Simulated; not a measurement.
## SiC (Moissanite 3C, F-43m): free strain along [010] against strain, fitted and tested on a withheld row

System: SiC (Moissanite 3C, F-43m), 1 C and 1 Si in the cell. From the study “SiC (Moissanite 3C, F-43m) under uniaxial strain along [001]”.

Method: DFT PBE, scalar-relativistic, plane waves, PAW; PAW set soft_1. Settings shared by all rows: cutoff 420 eV. Only the zone centre was solved, so an instability at another wavevector cannot show here.

Stress is positive in compression; energies are extrapolated to zero smearing, and E0 is that at rest; the edges not held and the atoms are relaxed in each cell.

The table, with one value held back:

```csv
strain (%),free strain along [010] (%)
-4,1.103
-3,0.808
-2,0.526
-1,0.256
0,0.000
1,?
2,-0.471
3,-0.687
4,-0.890
```

Q: What free strain along [010] should the row at strain = 1 % hold? Fit a suitable law to the other rows.

**Law.** A free edge answers a strain in proportion at first, so a cubic holds the ratio and its change. In symbols, y = c0 + c1 x + c2 x² + c3 x³, both in %, with free strain along [010] in %.

**Fit.** Least squares on 8 rows gives c0 = 5.1486e-4, c1 = -0.24922, c2 = 0.0066385 and c3 = 5.4807e-6.

```csv
strain (%),computed,fit,computed − fit
-4,1.103,1.1033,-0.0003
-3,0.808,0.8078,0.0002
-2,0.526,0.5255,0.0005
-1,0.256,0.2564,-0.0004
0,0.000,0.0005,-0.0005
2,-0.471,-0.4713,0.0003
3,-0.687,-0.6873,0.0003
4,-0.890,-0.8898,-0.0002
```

At zero strain the ratio is −c1 = 0.249, the Poisson ratio for this pair of directions.

**Prediction.** At strain = 1 % the law predicts -0.2421 %. The computed value is -0.242 %, within one unit of its last digit of the prediction. The row lies between fitted rows, so this is an interpolation. The miss is of the size of the rounding of the printed values.

Wall times in the study that this comes from, which may hold more runs than are used here (PBE, SiC, 2 atoms, cutoff 420 eV), all on 4 threads of Arm Neoverse V2, shared host:

| run | k-mesh | runs | wall time |
| --- | --- | --- | --- |
| cell relaxation | 10×10×10 | 1 | 1.9 s |
| cell relaxation | 12×12×12 | 9 | 0.94 to 4.7 s each |
| DFPT phonons | 12×12×12 | 9 | 8.6 to 27 s each |

[Logs are printed without paths, hosts, clocks, repeated set-up lines and the standing remarks that a program may print on its own settings, such as how far it seeks lower states.]

[Hosts, paths, dates, database ids (printed as entryN), source tags and the programs' standing remarks are cut or masked in the printed files.]
